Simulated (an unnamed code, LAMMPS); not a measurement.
# Liquid hydrogen fluoride at 293 K (184 atoms): cheaper and dearer calculations compared

One fixed geometry of liquid hydrogen fluoride at 293 K (184 atoms) is solved on a ladder of settings. A setting counts as converged where the r.m.s. difference of forces stays under 1 % of the r.m.s. force.

Method: Kohn-Sham DFT, PBE, PAW (set soft_2), plane waves, in the unnamed code.

Measured values to set the calculation against. Intramolecular bond length from neutron diffraction on liquid DF at 293 K by Deraman et al. (1985), quoted for comparison with the model (as quoted in “Towards an effective potential for the monomer, dimer, hexamer, solid   and liquid forms of hydrogen fluoride”, 1999, arxiv:cond-mat/9903051): nearest F–H distance 0.958 Å at 293 K; nearest F–F distance 2.56 Å at 293 K.

## Step 1: Starting point

The cell holds 184 atoms: 92 F and 92 H. Cell: a = 14.461 Å, b = 14.461 Å, c = 14.461 Å, α = 90.0°, β = 90.0°, γ = 90.0°. 92 hydrogen fluoride placed at random, at 1.01 g/cm³; overlaps pushed apart, then 10 ps at 393 K with a harmonic two-site HF with charges of 0.5 e and a 12-6 site on F. Snapshot after 20 ps at 293 K and fixed volume. The starting density is a measured one.

Before any run, some limits are plain. The starting topology of bonds comes from the classical model, and needn't be the one that DFT or experiment would give. Only the Γ point is sampled in the main run, in a cell whose shortest periodic width is 14 Å.

## Step 2: How the cell was made

A classical potential makes the cell.

This step: classical MD, a harmonic two-site HF with charges of 0.5 e and a 12-6 site on F (LAMMPS 22 Jul 2025 - Update 4).

Input file in.lmp:

```
# liquid hydrogen fluoride
units real
atom_style full
boundary p p p
bond_style harmonic
angle_style harmonic
dihedral_style opls
improper_style harmonic
special_bonds lj 0 0 0.5 coul 0 0 0.75
read_data data.lmp
neigh_modify delay 0 every 1 check yes one 4000
comm_modify cutoff 12.0
timestep 0.5
thermo_style custom step time temp pe press density
thermo_modify norm yes
# push overlapping molecules apart
pair_style soft 2.6
pair_coeff * * 0.0
variable a equal ramp(1,60)
fix ad all adapt 1 pair soft a * * v_a
velocity all create 393 886238 mom yes dist gaussian
fix lim all nve/limit 0.03
fix lan all langevin 393 393 50 886239 zero yes
thermo 1000
run 3000 post no
unfix ad
pair_style lj/cut/coul/long 9.0
pair_modify mix arithmetic tail yes
pair_coeff 1 1 0.1200 2.8300   # F
pair_coeff 2 2 0.0000 1.0000   # H
kspace_style pppm 1.0e-4
thermo 100
minimize 1e-5 1e-3 300 3000
reset_timestep 0
# [... 14 lines left out ...]
compute msd all msd com yes
thermo 5000
fix md all nvt temp 293 293 100
run 20000 post no
print "== T293: mean square displacement over the hold $(c_msd[4]:%.2f) A^2"
unfix md
uncompute msd
write_dump all custom T293.dump id type xs ys zs modify sort id
```

Launch:

```sh
> lmp -in in.lmp -log none -nocite
```

Numbers of over 12 decimals in the logs are rounded to 6 here.

Output:

```text
LAMMPS (22 Jul 2025 - Update 4)
Reading data file ...
  orthogonal box = (0 0 0) to (14.46135 14.46135 14.46135)
  184 atoms
  orthogonal box = (0 0 0) to (14.46135 14.46135 14.46135)
  92 bonds
   Step          Time           Temp          PotEng         Press         Density
         0   0              393            0.16633187    -11798.516      1.0106001
      1000   500            404.29765      0.36698175     10079.035      1.0106001
      2000   1000           381.95553      0.31897592     7201.6116      1.0106001
      3000   1500           431.16924      0.32500346     14784.665      1.0106001
PPPM initialization ...
  G vector (1/distance) = 0.28953724
  grid = 8 8 8
  estimated relative force accuracy = 6.5378331e-05
   Step          Time           Temp          PotEng         Press         Density
      3000   1500           431.16924      0.34545835     9714.0089      1.0106001
[... 13 lines left out ...]
      2000   1000           365.6733      -5.3823271     -6217.8539      1.0106001
   Step          Time           Temp          PotEng         Press         Density
      2000   1000           365.6733      -5.3823271     -6217.8539      1.0106001
[... 5 lines left out ...]
   Step          Time           Temp          PotEng         Press         Density
[... 4 lines left out ...]
   Step          Time           Temp          PotEng         Press         Density
[... 2 lines left out ...]
     25000   24000          258.69104     -5.8275502     -395.27032      1.0106001
     30000   29000          275.29322     -5.9619387     -2517.5416      1.0106001
     35000   34000          301.89666     -5.7820767      4831.1378      1.0106001
     37000   36000          300.06429     -5.8718601      3018.057       1.0106001
== T293: mean square displacement over the hold 21.23 A^2
```

The input also reads data.lmp (atoms, bonds and types; not printed here).

## Step 3: Plane-wave single point

This run is the reference for what follows, at a cutoff of 420 eV.

Input file input.yaml:

```yaml
crystal:
  lattice:
    - [14.46135, 0.0, 0.0]
    - [0.0, 14.46135, 0.0]
    - [0.0, 0.0, 14.46135]
  atoms:
    - { symbol: F, position: [0.23748, 0.45698, 0.97803] }
    - { symbol: H, position: [0.18822, 0.48768, 0.01202] }
    - { symbol: F, position: [0.10559, 0.50666, 0.04747] }
    - { symbol: H, position: [0.05183, 0.52836, 0.08316] }
    - { symbol: F, position: [0.92873, 0.36014, 0.08623] }
    - { symbol: H, position: [0.9804, 0.37082, 0.12325] }
    - { symbol: F, position: [0.98329, 0.53067, 0.67259] }
    - { symbol: H, position: [0.04626, 0.54415, 0.67875] }
    - { symbol: F, position: [0.02753, 0.89054, 0.26641] }
    - { symbol: H, position: [0.98466, 0.84819, 0.29667] }
    - { symbol: F, position: [0.6679, 0.8327, 0.50041] }
    - { symbol: H, position: [0.65848, 0.88946, 0.46938] }
    - { symbol: F, position: [0.70083, 0.65826, 0.17254] }
    - { symbol: H, position: [0.65605, 0.64162, 0.21454] }
    - { symbol: F, position: [0.19481, 0.10058, 0.83973] }
    - { symbol: H, position: [0.22976, 0.12919, 0.88766] }
    - { symbol: F, position: [0.70606, 0.29174, 0.18064] }
    - { symbol: H, position: [0.72309, 0.31687, 0.2372] }
    - { symbol: F, position: [0.32107, 0.44107, 0.60491] }
    - { symbol: H, position: [0.33091, 0.37724, 0.61796] }
    - { symbol: F, position: [0.86714, 0.459, 0.59461] }
    - { symbol: H, position: [0.90118, 0.50489, 0.62653] }
    - { symbol: F, position: [0.79147, 0.01837, 0.95601] }
    - { symbol: H, position: [0.7532, 0.96433, 0.9402] }
    - { symbol: F, position: [0.50813, 0.10236, 0.15158] }
    - { symbol: H, position: [0.49548, 0.04081, 0.17894] }
    - { symbol: F, position: [0.80886, 0.08612, 0.20333] }
    - { symbol: H, position: [0.74385, 0.08018, 0.22427] }
    - { symbol: F, position: [0.92872, 0.16796, 0.50028] }
    - { symbol: H, position: [0.91828, 0.20524, 0.55397] }
    - { symbol: F, position: [0.24996, 0.82174, 0.3465] }
    - { symbol: H, position: [0.22589, 0.81418, 0.40617] }
    [... 146 atom lines left out ...]
    - { symbol: F, position: [0.85788, 0.81691, 0.97552] }
    - { symbol: H, position: [0.86594, 0.79854, 0.91162] }
    - { symbol: F, position: [0.37318, 0.97234, 0.55654] }
    - { symbol: H, position: [0.39636, 0.91819, 0.5327] }
    - { symbol: F, position: [0.52684, 0.6997, 0.48222] }
    - { symbol: H, position: [0.57899, 0.65598, 0.4804] }
kpoints:
  mp_grid: { grid: [1, 1, 1] }
hamiltonian:
  xc: pbe
scf:
  occupations: { method: gaussian, width: 0.05 }
output:
  forces: true
  stress: true
  populations: true
  dos:
    method: { smearing: { sigma: 0.08 } }
    de: 0.1
    projected: { site_lists: { F: [F], H: [H] } }
  eigenvalues: true
  write_density: true
  write_potential: true
  volumetric_format: npy
  elf: true
```

Launch:

```sh
> dft run input.yaml --threads 16 --pin off --max-ram 31232MiB --backend cpu --events-out ev --progress --plain --runs-dir out
```

Output:

```text
Engine: dft, aarch64-unknown-linux-gnu
Pseudopotentials: kind: paw
Pseudopotential: F, paw, valence charge 7, recommended cutoff 420 eV (normal), F.paw
Pseudopotential: H, paw, valence charge 1, recommended cutoff 420 eV (normal), H.paw
Functional definition: PBE
  parameter kappa = 0.804
  parameter beta = 0.066725
  exchange = pbe_x(kappa = kappa, mu = beta*pi^2/3)
  correlation = pbe_c(beta = beta)
Crystal: 184 atoms, lattice volume = 3024.311 Å³
Basis set: ecut = 420 eV, 58893 PW (Γ), exchange–correlation on 200×200×200 points (8 copies of the dense FFT grid, shifted against one another)
Bands: 552, of which v1, the nominal top of the filled ones, is band 368 counted from 1 (367 counted from 0)
Symmetry: 1 space group operations
Space group: P1 (ITA 1), of the structure as read, at distance tolerance 1.4e-4 Å
k-points: 1
Non-local potential: F, projectors of the file, l = 0: 2, l = 1: 2, l = 2: 1
Non-local potential: H, projectors of the file, l = 0: 2, l = 1: 1
PAW form: soft (Blöchl's): semilocal exchange-correlation on the pseudo side does not see the compensation charge
PAW one-centre angular grid: F, 110 points (default); XC on 64 Gauss nodes
PAW one-centre angular grid: H, 110 points (default); XC on 64 Gauss nodes
Initial density: superposition of atomic densities (neutral atoms: chi_scale 0, normalization atom), corrected by the library's trained network
Initial wavefunctions: pseudopotential atomic-orbital guess
Functional: x = pbe(κ = 0.804, μ = 0.219515), c = pbe(β = 0.066725)
SCF iter   1: F=—  HF=-75847.872457 eV  |F-HF|=—  |Δ(HF+E_count)|=         —  Δρ=3.99e-3  dr2=4.23e-1  ethr=1.77e-3  ⟨swp⟩=6.0  Hψ=2298  notcnv=0  defer=102
preconditioner: auto → Resta (q_TF=auto, 2.156 Å⁻¹)  ε∞=1.9  [insulator: Δε(μ)=7.288 eV  Ē_g=19.709 eV  σ=0.050 eV  W_gap=1.00  n_scr=484 (ndim 8)  ℏωp=18.3 eV  f_vac=0.500  D(μ)=0.00/eV (n_scr^D=0)  ε∞_Penn≈1.9]
SCF iter   2: F=—  HF=-75847.721465 eV  |F-HF|=—  |Δ(HF+E_count)|=   1.51e-1  Δρ=1.72e-3  dr2=9.80e-2  ethr=5.75e-5  ⟨swp⟩=2.0  Hψ=874  notcnv=0  defer=177
SCF iter   3: F=—  HF=-75847.704281 eV  |F-HF|=—  |Δ(HF+E_count)|=   1.72e-2  Δρ=6.98e-4  dr2=1.99e-2  ethr=1.33e-5  ⟨swp⟩=2.0  Hψ=658  notcnv=0  defer=177
SCF iter   4: F=—  HF=-75847.699076 eV  |F-HF|=—  |Δ(HF+E_count)|=   5.20e-3  Δρ=2.43e-4  dr2=1.86e-3  ethr=2.70e-6  ⟨swp⟩=2.0  Hψ=712  notcnv=0  defer=177
SCF iter   5: F=—  HF=-75847.698776 eV  |F-HF|=—  |Δ(HF+E_count)|=   3.00e-4  Δρ=1.23e-4  dr2=3.05e-4  ethr=2.53e-7  ⟨swp⟩=3.0  Hψ=743  notcnv=0  defer=177
SCF iter   6: F=—  HF=-75847.698815 eV  |F-HF|=—  |Δ(HF+E_count)|=   3.93e-5  Δρ=4.20e-5  dr2=3.51e-5  ethr=4.14e-8  ⟨swp⟩=3.0  Hψ=737  notcnv=0  defer=177
SCF iter   7: F=—  HF=-75847.694577 eV  |F-HF|=—  |Δ(HF+E_count)|=   4.24e-3  Δρ=1.12e-5  dr2=3.54e-6  ethr=4.77e-9  ⟨swp⟩=2.0  Hψ=911  notcnv=0  defer=177
SCF iter   8: F=—  HF=-75847.694591 eV  |F-HF|=—  |Δ(HF+E_count)|=   1.33e-5  Δρ=5.11e-6  dr2=5.98e-7  ethr=4.80e-10  ⟨swp⟩=3.0  Hψ=791  notcnv=0  defer=177
SCF iter   9: F=-75847.694595 eV  HF=-75847.694594 eV  |F-HF|=1.07e-6  |Δ(HF+E_count)|=   3.15e-6  Δρ=1.68e-6  dr2=8.43e-8  ethr=1.36e-11  ⟨swp⟩=21.0  Hψ=5682  notcnv=0
SCF 1 converged in 9 iterations: F = -75847.694595 eV  dr2 = 8.43e-8
  greatest PAW one-centre occupation: 0.932 electrons in one spin orbital (limit 2), on the F atom at site 42 (counted from 0), in its partial waves of l = 0
WARN: The output density's exchange-correlation potential varies sharply where the density is thin. Do not read a vacuum level from v_tot or v_xc, or from such a field of the output density. On a cell that repeats whose density bears no net charge and no dipole along the vacuum's axis use v_es (v_loc + v_h of the components); [...]
SCF converged after 9 iterations
Free energy (F): -75847.694595 eV
Harris-Foulkes:  -75847.694594 eV  (|F-HF|=1.07e-6)
Internal energy: -75847.694595 eV  (E = F + TS)
E sigma→0 (E₀):  -75847.694595 eV
Fermi energy:    -2.355524 eV
--- Per-component energies (eV) ---
  E_band       = -9686.675870
  E_kinetic    = 20228.536370
  E_local      = -100301.462071  (includes V_loc(G=0)·N_el)
  E_nonlocal   = 6938.449911
  E_hartree    = 40010.365293
  E_xc         = -8094.636947
  E_vxc        = -10381.974509  (∫ρ·V_xc dr)
  E_paw        = -18543.171328  (= ΣΔE_a)
  E_vpaw       = -6191.008361  (= ΣTr[D̂ρ^β])
  E_aug_tail   = 0.094029  (compensation charges beyond the density's cutoff)
  E_ewald      = -16085.869853
  E_smearing   = -0.000000  (= −TS)
  E_closure    = -0.000000  (closes the sum)
  Σ components = -75847.694595   (vs F -75847.694595, Δ=0.00e0)
--- Forces (eV/Å), atoms counted from 1 ---
  atom   1  F      0.13115137     0.14972159     0.30430230
  atom   2  H     -0.47536308    -0.14528003     0.07372528
  atom   3  F      0.40870978    -0.63455343    -0.65055943
  atom   4  H      0.47989159     0.25000382    -0.39606035
  atom   5  F     -0.97762653    -1.04617848    -1.36531456
  atom   6  H      1.52455870     0.63546037     1.59765802
  atom   7  F     -1.87300138     0.12137895     0.46452285
  atom   8  H      1.40559908     0.34559804     0.19014470
  atom   9  F     -0.34435555    -0.60824972    -0.86457869
  atom  10  H     -0.00050045     0.21521021     0.70735273
  atom  11  F     -0.09881541    -1.79950539     1.42383062
  atom  12  H      0.10655364     1.08995704    -0.92482708
  atom  13  F      2.39125031     0.81807584    -2.47850025
  atom  14  H     -1.59442702    -0.53925475     1.68386401
[...]
atom 183  F     -0.02119667    -0.62883656     0.00283085
  atom 184  H     -0.18754600     0.59326361    -0.22613137
  max |Σ_I F_I| component: 7.02e-5 eV/Å
--- Stress (GPa, compression-positive) ---
        3.168712       0.248057      -0.613239
        0.248057       3.157497       0.095507
       -0.613239       0.095507       4.386601
  P = ⅓ Tr σ = 3.5709 GPa (35.709 kbar)
--- Band table (eV) ---
  k-point 0: bands = ["-28.7211", "-28.6786", "-28.5035", "-28.4740", [... 536 levels ...], "9.0266", "9.0641", "9.0915", "9.1092", "9.1357", "9.1661", "9.1935", "9.2262", "9.2647", "9.2739", "9.3061", "9.3380"]
--- Löwdin populations: 184 sites ---
  site symbol       q [e]
     0      F      7.4433
     1      H      0.5091
     2      F      7.4549
[...]
183      H      0.5109
  spilling = 0.006820 (of n_electrons = 736.000000)
```

It took 23 s on 16 threads of Arm Neoverse V2, shared host; peak memory 4.3 GiB.

In the SCF lines HF is the Harris–Foulkes energy and dr2 the Hartree energy of the density residual, in eV; the loop may stop once dr2 is under the threshold and the program's other checks hold. Hψ counts applications of the Hamiltonian.

The program notes that the exchange-correlation potential is rough where the density is thin.

Numbers from this run:

```
free energy                                      : -75847.6946 eV
free energy per atom                             : -412.2157 eV/atom
SCF cycles                                       : 9
pressure                                         : 3.571 GPa
r.m.s. force component                           : 0.8372 eV/Å
longest force                                    : 4.842 eV/Å
Fermi energy                                     : -2.356 eV
gap (highest filled to lowest empty level) : 7.231 eV
spilling of the projection                       : 0.00682
```

The r.m.s. force component of 0.84 eV/Å and the pressure of 3.6 GPa set the scale for the differences below.

## Step 4: Cutoff 350 eV

The basis is cut, and this run measures the price in accuracy. It goes from 420 to 350 eV.

input.yaml, the sections that differ from step 3:

```yaml
output:
  forces: true
  stress: true
  populations: true
  dos:
    method: { smearing: { sigma: 0.1 } }
    de: 0.1
    projected: { site_lists: { F: [F], H: [H] } }
  eigenvalues: true
basis:
  ecutwfc: "350 eV"
# crystal, kpoints, hamiltonian, scf: as in step 3
```

Output:

```text
Warning: basis.ecutwfc = 350 eV is below the records' recommended 420 eV, and the density's cutoff is lower with it unless basis.ecutrho_ratio is high enough to keep the records' density cutoff: compare with a run at a higher cutoff
[...]
Crystal: 184 atoms, lattice volume = 3024.311 Å³
Basis set: ecut = 350 eV, 45025 PW (Γ), exchange–correlation on 180×180×180 points (8 copies of the dense FFT grid, shifted against one another)
Bands: 552, of which v1, the nominal top of the filled ones, is band 368 counted from 1 (367 counted from 0)
Symmetry: 1 space group operations
[...]
k-points: 1
[...]
SCF iter   1: F=—  HF=-75836.786196 eV  |F-HF|=—  |Δ(HF+E_count)|=         —  Δρ=6.37e-3  dr2=4.82e-1  ethr=1.77e-3  ⟨swp⟩=5.0  Hψ=2045  notcnv=0  defer=165
[...]
SCF iter   7: F=—  HF=-75836.569815 eV  |F-HF|=—  |Δ(HF+E_count)|=   1.04e-6  Δρ=8.60e-6  dr2=7.16e-7  ethr=9.76e-10  ⟨swp⟩=2.0  Hψ=740  notcnv=0  defer=177
SCF iter   8: F=-75836.569815 eV  HF=-75836.569815 eV  |F-HF|=4.70e-8  |Δ(HF+E_count)|=   8.86e-8  Δρ=2.42e-6  dr2=7.88e-8  ethr=1.36e-11  ⟨swp⟩=18.0  Hψ=4313  notcnv=0
SCF 1 converged in 8 iterations: F = -75836.569815 eV  dr2 = 7.88e-8
[...]
SCF converged after 8 iterations
Free energy (F): -75836.569815 eV
[...]
Internal energy: -75836.569815 eV  (E = F + TS)
E sigma→0 (E₀):  -75836.569815 eV
Fermi energy:    -2.362952 eV
[...]
Σ components = -75836.569815   (vs F -75836.569815, Δ=0.00e0)
--- Forces (eV/Å), atoms counted from 1 ---
  atom   1  F      0.12323748     0.14727047     0.30512071
  atom   2  H     -0.47802616    -0.14524683     0.07418484
  atom   3  F      0.42388544    -0.64036659    -0.66151275
  atom   4  H      0.48957405     0.24285706    -0.40239424
[...]
atom 184  H     -0.17382479     0.58487833    -0.22695307
  max |Σ_I F_I| component: 7.55e-5 eV/Å
--- Stress (GPa, compression-positive) ---
        3.099230       0.250254      -0.598385
        0.250254       3.110897       0.091565
       -0.598385       0.091565       4.320472
  P = ⅓ Tr σ = 3.5102 GPa (35.102 kbar)
--- Band table (eV) ---
[...]
--- Löwdin populations: 184 sites ---
  site symbol       q [e]
     0      F      7.4482
     1      H      0.5065
     2      F      7.4598
[...]
183      H      0.5081
  spilling = 0.006560 (of n_electrons = 736.000000)
```

Elapsed: 16 s, on 16 threads; peak memory 3.4 GiB.

The program notes that the cutoff lies under the one recommended for these potentials.

Forces differ from the reference by 9.9 meV/Å r.m.s., 1.2 % of their size, over a tolerance of 1 %; the energy by +60 meV/atom and the pressure by -0.061 GPa.

[end of part 1 of 3]

[Logs are printed without paths, hosts, clocks, repeated set-up lines and the standing remarks that a program may print on its own settings, such as how far it seeks lower states.]

[Hosts, paths, dates, database ids (printed as entryN), source tags and the programs' standing remarks are cut or masked in the printed files.]
